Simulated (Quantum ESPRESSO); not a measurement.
**Magnetic state of TbAs from several starts**

Does TbAs prefer parallel or opposed moments, or none?

Method: PBE with U = 6 eV on Tb f (atomic projectors); plane waves with SSSP 1.3 efficiency PBE potentials, no spin-orbit coupling, in Quantum ESPRESSO 7.5.

**1. The structure**

It takes space group Fm-3m (No. 225, cubic). Conventional cell: a = 5.824 Å, b = 5.824 Å, c = 5.824 Å, α = 90.00°, β = 90.00°, γ = 90.00°. Tb has 6 As at 2.91 Å nearest. Nearest to As lie 6 Tb at 2.91 Å. Farther neighbours are not listed.

The cell comes from the Crystallography Open Database.

**2. Run 1, typed as ferro +**

The signs are those of the starting moments on the seeded atoms, the atoms that are given a moment.

Input file pw.in:

```
&CONTROL
  calculation = 'scf'
  prefix = 'pwscf'
  outdir = './tmp'
  pseudo_dir = './pseudo'
  disk_io = 'nowf'
/
&SYSTEM
  ibrav = 0
  nat = 2
  ntyp = 2
  ecutwfc = 50
  ecutrho = 400
  nbnd = 22
  occupations = 'smearing'
  smearing = 'fd'
  degauss = 0.00367493
  nspin = 2
  starting_magnetization(1) = 0.3158
  starting_magnetization(2) = 0
/
&ELECTRONS
  conv_thr = 4d-09
  electron_maxstep = 150
  mixing_beta = 0.3
/
ATOMIC_SPECIES
Tb    158.9254 Tb.paw.z_19.atompaw.wentzcovitch.v1.2.upf
As     74.9216 As.pbe-n-rrkjus_psl.0.2.UPF
CELL_PARAMETERS angstrom
   0.0000000000    2.9120000000    2.9120000000
   2.9120000000    0.0000000000    2.9120000000
   2.9120000000    2.9120000000    0.0000000000
ATOMIC_POSITIONS crystal
Tb      0.5000000000    0.5000000000    0.5000000000
As      0.0000000000    0.0000000000    0.0000000000
K_POINTS automatic
8 8 8 0 0 0
HUBBARD {atomic}
U Tb-4f 6.0000
```

The run is started by

```sh
$ OMP_NUM_THREADS=1 mpirun -n 2 pw.x -nk 2 -in pw.in > pw.out
```

The log of the run:

```text
Program PWSCF v.7.5 starts

     file Tb.paw.z_19.atompaw.wentzcovitch.v1.2.upf: wavefunction(s)  6S 0P 5D 0D 4F 0F renormalized
     Message from routine setup:
     using ibrav=0 with symmetry is DISCOURAGED, use correct ibrav instead

     K-points division:     npool     =       2
     Subspace diagonalization in iterative solution of the eigenvalue problem:

     G-vector sticks info
     --------------------
     sticks:   dense  smooth     PW     G-vecs:    dense   smooth      PW
     Sum        1663     847    253                45071    16049    2685

     Using Slab Decomposition

     bravais-lattice index     =            0
     lattice parameter (alat)  =       7.7823  a.u.
     unit-cell volume          =     333.2734 (a.u.)^3
     number of atoms/cell      =            2
     number of atomic types    =            2
     number of electrons       =        24.00
     number of Kohn-Sham states=           22
     kinetic-energy cutoff     =      50.0000  Ry
     charge density cutoff     =     400.0000  Ry
     scf convergence threshold =      4.0E-09
     mixing beta               =       0.3000
     number of iterations used =            8  plain     mixing
     Exchange-correlation= PBE
                           (   1   4   3   4   0   0   0)
     Hubbard projectors: atomic
     Hubbard parameters of DFT+U (Dudarev formulation) in eV:
     U(Tb-4f) =  6.0000

     Internal variables: lda_plus_u =T, lda_plus_u_kind = 0

     Internal variables: orbital_resolved =F, hub_pot_fix =F, apply_U = F

     celldm(1)=   7.782251  celldm(2)=   0.000000  celldm(3)=   0.000000
     celldm(4)=   0.000000  celldm(5)=   0.000000  celldm(6)=   0.000000

     crystal axes: (cart. coord. in units of alat)
               a(1) = (   0.000000   0.707107   0.707107 )
               a(2) = (   0.707107   0.000000   0.707107 )
               a(3) = (   0.707107   0.707107   0.000000 )

     reciprocal axes: (cart. coord. in units 2 pi/alat)
               b(1) = ( -0.707107  0.707107  0.707107 )
               b(2) = (  0.707107 -0.707107  0.707107 )
               b(3) = (  0.707107  0.707107 -0.707107 )

     PseudoPot. # 1 for Tb read from file:
     Tb.paw.z_19.atompaw.wentzcovitch.v1.2.upf
     Pseudo is Projector augmented-wave + core cor, Zval = 19.0
     Generated using ATOMPAW code
     Shape of augmentation charge: BESSEL
     Using radial grid of 1111 points,  8 beta functions with:
                l(1) =   0
                l(2) =   0
                l(3) =   1
                l(4) =   1
                l(5) =   2
                l(6) =   2
                l(7) =   3
                l(8) =   3
     Q(r) pseudized with 0 coefficients

     PseudoPot. # 2 for As read from file:
     As.pbe-n-rrkjus_psl.0.2.UPF
     Pseudo is Ultrasoft + core correction, Zval =  5.0
     Generated using "atomic" code by A. Dal Corso  v.5.0.99 svn rev. 10869
     Using radial grid of 1209 points,  4 beta functions with:
                l(1) =   0
                l(2) =   0
                l(3) =   1
                l(4) =   1
     Q(r) pseudized with 0 coefficients

     atomic species   valence    mass     pseudopotential
     Tb               19.00   158.92540     Tb( 1.00)
     As                5.00    74.92160     As( 1.00)

     Starting magnetic structure
     atomic species   magnetization
     Tb              0.316
     As              0.000

     48 Sym. Ops., with inversion, found

   Cartesian axes

     site n.     atom                  positions (alat units)
         1        Tb     tau(   1) = (   0.7071068   0.7071068   0.7071068  )
         2        As     tau(   2) = (   0.0000000   0.0000000   0.0000000  )

     number of k points=    29  Fermi-Dirac smearing, width (Ry)=  0.0037
                       cart. coord. in units 2pi/alat
        k(    1) = (   0.0000000   0.0000000   0.0000000), wk =   0.0019531
        k(    2) = (   0.0883883   0.0883883  -0.0883883), wk =   0.0156250
        k(    3) = (   0.1767767   0.1767767  -0.1767767), wk =   0.0156250
        k(    4) = (   0.2651650   0.2651650  -0.2651650), wk =   0.0156250
        k(    5) = (  -0.3535534  -0.3535534   0.3535534), wk =   0.0078125
        [... 24 further k-points ...]

     Dense  grid:    45071 G-vectors     FFT dimensions: (  50,  50,  50)

     Smooth grid:    16049 G-vectors     FFT dimensions: (  36,  36,  36)

     Generating pointlists ...
     new r_m :   0.2917 (alat units)  2.2699 (a.u.) for type    1
     new r_m :   0.2917 (alat units)  2.2699 (a.u.) for type    2

     Initial potential from superposition of free atoms

     starting charge      23.9953, renormalised to      24.0000

     STARTING HUBBARD OCCUPATIONS:

     =================== HUBBARD OCCUPATIONS ===================
     ------------------------ ATOM    1 ------------------------
     Tr[ns(  1)] (up, down, total) =   7.00000  1.00000  8.00000
     Atomic magnetic moment for atom   1 =   6.00000
     [... lines left out ...]
     Number of occupied Hubbard levels =    8.0000

     Atomic wfc used for Hubbard projectors are NOT orthogonalized

     Starting wfcs are   36 randomized atomic wfcs
     Checking if some PAW data can be deallocated...

     Self-consistent Calculation

     iteration #  1     ecut=    50.00 Ry     beta= 0.30
     Davidson diagonalization with overlap
     ethr =  1.00E-02,  avg # of iterations =  6.2

     =================== HUBBARD OCCUPATIONS ===================
     ------------------------ ATOM    1 ------------------------
     Tr[ns(  1)] (up, down, total) =   7.01327  0.64098  7.65425
     Atomic magnetic moment for atom   1 =   6.37230
     [... lines left out ...]
     Number of occupied Hubbard levels =    7.6542

     total energy              =    -746.83605236 Ry
     estimated scf accuracy    <       0.45423262 Ry

     total magnetization       =     6.64 Bohr mag/cell
     absolute magnetization    =     6.82 Bohr mag/cell

     iteration #  2     ecut=    50.00 Ry     beta= 0.30
     Davidson diagonalization with overlap
     ethr =  1.89E-03,  avg # of iterations =  1.6

     total energy              =    -746.76689653 Ry
     estimated scf accuracy    <       1.39405674 Ry

     total magnetization       =     5.29 Bohr mag/cell
     absolute magnetization    =     5.29 Bohr mag/cell

     iteration #  3     ecut=    50.00 Ry     beta= 0.30
     Davidson diagonalization with overlap
     ethr =  1.89E-03,  avg # of iterations =  1.0

     total energy              =    -747.01785198 Ry
     estimated scf accuracy    <       0.18559702 Ry

     total magnetization       =     6.46 Bohr mag/cell
     absolute magnetization    =     6.64 Bohr mag/cell

     [... further iterations left out ...]

     iteration # 10     ecut=    50.00 Ry     beta= 0.30
     Davidson diagonalization with overlap
     ethr =  4.85E-09,  avg # of iterations =  2.2

     total energy              =    -747.04367811 Ry
     estimated scf accuracy    <       0.00000058 Ry

     total magnetization       =     6.07 Bohr mag/cell
     absolute magnetization    =     6.14 Bohr mag/cell

     iteration # 11     ecut=    50.00 Ry     beta= 0.30
     Davidson diagonalization with overlap
     ethr =  2.42E-09,  avg # of iterations =  1.5

     total energy              =    -747.04367817 Ry
     estimated scf accuracy    <       0.00000035 Ry

     total magnetization       =     6.07 Bohr mag/cell
     absolute magnetization    =     6.14 Bohr mag/cell

     iteration # 12     ecut=    50.00 Ry     beta= 0.30
     Davidson diagonalization with overlap
     ethr =  1.46E-09,  avg # of iterations =  1.1

     total energy              =    -747.04367819 Ry
     estimated scf accuracy    <       0.00000004 Ry

     total magnetization       =     6.07 Bohr mag/cell
     absolute magnetization    =     6.14 Bohr mag/cell

     iteration # 13     ecut=    50.00 Ry     beta= 0.30
     Davidson diagonalization with overlap
     ethr =  1.66E-10,  avg # of iterations =  2.0

     Magnetic moment per site  (integrated on atomic sphere of radius R)
     atom   1 (R=0.292)  charge= 16.4074  magn=  6.0443
     atom   2 (R=0.292)  charge=  3.9198  magn= -0.0326

     End of self-consistent calculation

     =================== HUBBARD OCCUPATIONS ===================
     ------------------------ ATOM    1 ------------------------
     Tr[ns(  1)] (up, down, total) =   7.01444  1.03780  8.05224
     Atomic magnetic moment for atom   1 =   5.97664
     [... lines left out ...]
     Number of occupied Hubbard levels =    8.0522

     [... lines left out ...]
     the Fermi energy is    11.2526 ev

!    total energy              =    -747.04367820 Ry
     estimated scf accuracy    <          7.0E-10 Ry
     smearing contrib. (-TS)   =      -0.00574748 Ry
     internal energy E=F+TS    =    -747.03793073 Ry

     The total energy is F=E-TS. E is the sum of the following terms:
     one-electron contribution =    -143.76963320 Ry
     hartree contribution      =      85.13409171 Ry
     xc contribution           =     -35.10235172 Ry
     ewald contribution        =    -179.61550312 Ry
     Hubbard energy            =       0.14808816 Ry
     one-center paw contrib.   =    -473.83262254 Ry

     total magnetization       =     6.07 Bohr mag/cell
     absolute magnetization    =     6.14 Bohr mag/cell

     convergence has been achieved in  13 iterations

=------------------------------------------------------------------------------=
   JOB DONE.
=------------------------------------------------------------------------------=
```

Wall time 45 s (2 MPI ranks of Arm Neoverse V2, shared host); peak memory 0.63 GiB.

Spin moment in the atom's sphere by atom:

```csv
atom,spin moment in the atom's sphere (μB)
Tb1,6.04
As2,-0.03
```

This step gave:

```yaml
smearing_term_ts: 0.07820 eV
magnetization: 6.074 μB
absolute_magnetization: 6.143 μB
final_state: ferromagnetic
```

**3. Run 2 (antiferro q=(0,1/2,1/2) +−)**

This order needs a doubled cell of 4 atoms. The wavevector q is in fractions of the reciprocal vectors of the crystal's primitive cell, as the cells of these inputs are built from it; moments change sign between cells as cos(2π q·R).

Input file pw.in:

```
&CONTROL
  calculation = 'scf'
  prefix = 'pwscf'
  outdir = './tmp'
  pseudo_dir = './pseudo'
  disk_io = 'nowf'
/
&SYSTEM
  ibrav = 0
  nat = 4
  ntyp = 3
  ecutwfc = 50
  ecutrho = 400
  nbnd = 33
  occupations = 'smearing'
  smearing = 'fd'
  degauss = 0.00367493
  nspin = 2
  starting_magnetization(1) = 0.3158
  starting_magnetization(2) = -0.3158
  starting_magnetization(3) = 0
/
&ELECTRONS
  conv_thr = 8d-09
  electron_maxstep = 150
  mixing_beta = 0.3
/
ATOMIC_SPECIES
Tb1   158.9254 Tb.paw.z_19.atompaw.wentzcovitch.v1.2.upf
Tb2   158.9254 Tb.paw.z_19.atompaw.wentzcovitch.v1.2.upf
As     74.9216 As.pbe-n-rrkjus_psl.0.2.UPF
CELL_PARAMETERS angstrom
   0.0000000000    2.9120000000    2.9120000000
   5.8240000000    0.0000000000    5.8240000000
   5.8240000000    2.9120000000    2.9120000000
ATOMIC_POSITIONS crystal
Tb1     0.5000000000    0.0000000000    0.5000000000
Tb2     0.5000000000    0.5000000000    0.5000000000
As      0.0000000000    0.0000000000    0.0000000000
As      0.0000000000    0.5000000000    0.0000000000
K_POINTS automatic
8 4 8 0 0 0
HUBBARD {atomic}
U Tb1-4f 6.0000
U Tb2-4f 6.0000
```

The log of the run:

```text
[banner, memory and clock lines left out]
Program PWSCF v.7.5 starts

     file Tb.paw.z_19.atompaw.wentzcovitch.v1.2.upf: wavefunction(s)  6S 0P 5D 0D 4F 0F renormalized
     file Tb.paw.z_19.atompaw.wentzcovitch.v1.2.upf: wavefunction(s)  6S 0P 5D 0D 4F 0F renormalized
     Message from routine setup:
     using ibrav=0 with symmetry is DISCOURAGED, use correct ibrav instead

     bravais-lattice index     =            0
     lattice parameter (alat)  =       7.7823  a.u.
     unit-cell volume          =     666.5469 (a.u.)^3
     number of atoms/cell      =            4
     number of atomic types    =            3
     number of electrons       =        48.00
     number of Kohn-Sham states=           33
     kinetic-energy cutoff     =      50.0000  Ry
     charge density cutoff     =     400.0000  Ry
     scf convergence threshold =      8.0E-09
     mixing beta               =       0.3000
     number of iterations used =            8  plain     mixing
     Exchange-correlation= PBE
                           (   1   4   3   4   0   0   0)
     Hubbard projectors: atomic
     Hubbard parameters of DFT+U (Dudarev formulation) in eV:
     U(Tb1-4f) =  6.0000
     U(Tb2-4f) =  6.0000

     Internal variables: lda_plus_u =T, lda_plus_u_kind = 0

     Internal variables: orbital_resolved =F, hub_pot_fix =F, apply_U = F

     celldm(1)=   7.782251  celldm(2)=   0.000000  celldm(3)=   0.000000
     celldm(4)=   0.000000  celldm(5)=   0.000000  celldm(6)=   0.000000

     crystal axes: (cart. coord. in units of alat)
               a(1) = (   0.000000   0.707107   0.707107 )
               a(2) = (   1.414214   0.000000   1.414214 )
               a(3) = (   1.414214   0.707107   0.707107 )

     reciprocal axes: (cart. coord. in units 2 pi/alat)
               b(1) = ( -0.707107  0.707107  0.707107 )
               b(2) = ( -0.000000 -0.707107  0.707107 )
               b(3) = (  0.707107  0.707107 -0.707107 )

     PseudoPot. # 1 for Tb read from file:
     Tb.paw.z_19.atompaw.wentzcovitch.v1.2.upf
     Pseudo is Projector augmented-wave + core cor, Zval = 19.0

     PseudoPot. # 2 for Tb read from file:
     Tb.paw.z_19.atompaw.wentzcovitch.v1.2.upf
     Pseudo is Projector augmented-wave + core cor, Zval = 19.0

     PseudoPot. # 3 for As read from file:
     As.pbe-n-rrkjus_psl.0.2.UPF
     Pseudo is Ultrasoft + core correction, Zval =  5.0

     atomic species   valence    mass     pseudopotential
     Tb1              19.00   158.92540     Tb( 1.00)
     Tb2              19.00   158.92540     Tb( 1.00)
     As                5.00    74.92160     As( 1.00)

     Starting magnetic structure
     atomic species   magnetization
     Tb1             0.316
     Tb2            -0.316
     As              0.000

     16 Sym. Ops., with inversion, found

   Cartesian axes

     site n.     atom                  positions (alat units)
         1        Tb1    tau(   1) = (   0.7071068   0.7071068   0.7071068  )
         2        Tb2    tau(   2) = (   1.4142136   0.7071068   1.4142136  )
         3        As     tau(   3) = (   0.0000000   0.0000000   0.0000000  )
         4        As     tau(   4) = (   0.7071068   0.0000000   0.7071068  )

     number of k points=    39  Fermi-Dirac smearing, width (Ry)=  0.0037
                       cart. coord. in units 2pi/alat
        k(    1) = (   0.0000000   0.0000000   0.0000000), wk =   0.0039062
        k(    2) = (   0.0883883   0.0883883  -0.0883883), wk =   0.0312500
        k(    3) = (   0.1767767   0.1767767  -0.1767767), wk =   0.0312500
        k(    4) = (   0.2651650   0.2651650  -0.2651650), wk =   0.0312500
        k(    5) = (  -0.3535534  -0.3535534   0.3535534), wk =   0.0078125
        [... 34 further k-points ...]

     Dense  grid:    90107 G-vectors     FFT dimensions: (  50, 100,  90)

     Smooth grid:    31893 G-vectors     FFT dimensions: (  36,  72,  64)

     Generating pointlists ...
     new r_m :   0.2917 (alat units)  2.2699 (a.u.) for type    1
     new r_m :   0.2917 (alat units)  2.2699 (a.u.) for type    2
     new r_m :   0.2917 (alat units)  2.2699 (a.u.) for type    3

     Initial potential from superposition of free atoms

     starting charge      47.9907, renormalised to      48.0000

     STARTING HUBBARD OCCUPATIONS:

     =================== HUBBARD OCCUPATIONS ===================
     ------------------------ ATOM    1 ------------------------
     Tr[ns(  1)] (up, down, total) =   7.00000  1.00000  8.00000
     Atomic magnetic moment for atom   1 =   6.00000
     [... lines left out ...]
     ------------------------ ATOM    2 ------------------------
     Tr[ns(  2)] (up, down, total) =   1.00000  7.00000  8.00000
     Atomic magnetic moment for atom   2 =  -6.00000
     [... lines left out ...]
     Number of occupied Hubbard levels =   16.0000

     Atomic wfc used for Hubbard projectors are NOT orthogonalized

     Starting wfcs are   72 randomized atomic wfcs
     Checking if some PAW data can be deallocated...

     Self-consistent Calculation

     iteration #  1     ecut=    50.00 Ry     beta= 0.30
     Davidson diagonalization with overlap
     ethr =  1.00E-02,  avg # of iterations =  2.0

     =================== HUBBARD OCCUPATIONS ===================
     ------------------------ ATOM    1 ------------------------
     Tr[ns(  1)] (up, down, total) =   7.01375  1.24345  8.25720
     Atomic magnetic moment for atom   1 =   5.77029
     [... lines left out ...]
     ------------------------ ATOM    2 ------------------------
     Tr[ns(  2)] (up, down, total) =   0.12707  7.01355  7.14062
     Atomic magnetic moment for atom   2 =  -6.88648
     [... lines left out ...]
     Number of occupied Hubbard levels =   15.3978

     total energy              =   -1493.48082609 Ry
     estimated scf accuracy    <       1.32068886 Ry

     total magnetization       =    -1.14 Bohr mag/cell
     absolute magnetization    =    13.47 Bohr mag/cell

     iteration #  2     ecut=    50.00 Ry     beta= 0.30
     Davidson diagonalization with overlap
     ethr =  2.75E-03,  avg # of iterations =  2.5

     total energy              =   -1492.35483688 Ry
     estimated scf accuracy    <      34.60675401 Ry

     total magnetization       =     6.64 Bohr mag/cell
     absolute magnetization    =     7.76 Bohr mag/cell

     [... further iterations left out ...]

     iteration # 65     ecut=    50.00 Ry     beta= 0.30
     Davidson diagonalization with overlap
     ethr =  1.56E-09,  avg # of iterations =  1.9

     total energy              =   -1494.19718539 Ry
     estimated scf accuracy    <       0.00000002 Ry

     total magnetization       =    -0.11 Bohr mag/cell
     absolute magnetization    =    12.40 Bohr mag/cell

     iteration # 66     ecut=    50.00 Ry     beta= 0.30
     Davidson diagonalization with overlap
     ethr =  3.28E-11,  avg # of iterations =  5.8

     Magnetic moment per site  (integrated on atomic sphere of radius R)
     atom   1 (R=0.292)  charge= 16.4109  magn=  6.0404
     atom   2 (R=0.292)  charge= 16.3761  magn= -6.1514
     atom   3 (R=0.292)  charge=  3.9147  magn=  0.0111
     atom   4 (R=0.292)  charge=  3.9308  magn= -0.0253

     End of self-consistent calculation

     =================== HUBBARD OCCUPATIONS ===================
     ------------------------ ATOM    1 ------------------------
     Tr[ns(  1)] (up, down, total) =   7.01401  1.02754  8.04156
     Atomic magnetic moment for atom   1 =   5.98647
     [... lines left out ...]
     ------------------------ ATOM    2 ------------------------
     Tr[ns(  2)] (up, down, total) =   0.94684  7.01380  7.96064
     Atomic magnetic moment for atom   2 =  -6.06697
     [... lines left out ...]
     Number of occupied Hubbard levels =   16.0022

     [... lines left out ...]
     the Fermi energy is    11.2962 ev

!    total energy              =   -1494.19718540 Ry
     estimated scf accuracy    <          3.7E-09 Ry
     smearing contrib. (-TS)   =      -0.00610878 Ry
     internal energy E=F+TS    =   -1494.19107661 Ry

     The total energy is F=E-TS. E is the sum of the following terms:
     one-electron contribution =    -287.11272551 Ry
     hartree contribution      =     169.89107118 Ry
     xc contribution           =     -70.20532676 Ry
     ewald contribution        =    -359.23100625 Ry
     Hubbard energy            =       0.14669203 Ry
     one-center paw contrib.   =    -947.67978131 Ry

     total magnetization       =    -0.11 Bohr mag/cell
     absolute magnetization    =    12.40 Bohr mag/cell

     convergence has been achieved in  66 iterations
```

The job ended after 16 min (2 MPI ranks; peak memory 1.3 GiB; 32 min of CPU time).

Spin moment in the atom's sphere by atom:

```csv
atom,spin moment in the atom's sphere (μB)
Tb1,6.04
Tb2,-6.15
As3,0.01
As4,-0.03
```

Read from the output:

| Item | Value |
| --- | --- |
| smearing term TS | 0.08311 eV |
| magnetization | -0.11 μB |
| absolute magnetization | 12.40 μB |
| final state | antiferromagnetic |

[end of part 1 of 2]

[Logs and program files are shortened in this print: banners, set-up blocks, solver, clock and traceback lines can be left out without a mark of their own.]

[Logs are printed without paths, hosts, clocks, repeated set-up lines and the standing remarks that a program may print on its own settings, such as how far it seeks lower states.]

[Hosts, paths, dates, database ids (printed as entryN), source tags and the programs' standing remarks are cut or masked in the printed files.]

[Where a cell is said to come from a database of computed structures, the database is the Materials Project.]
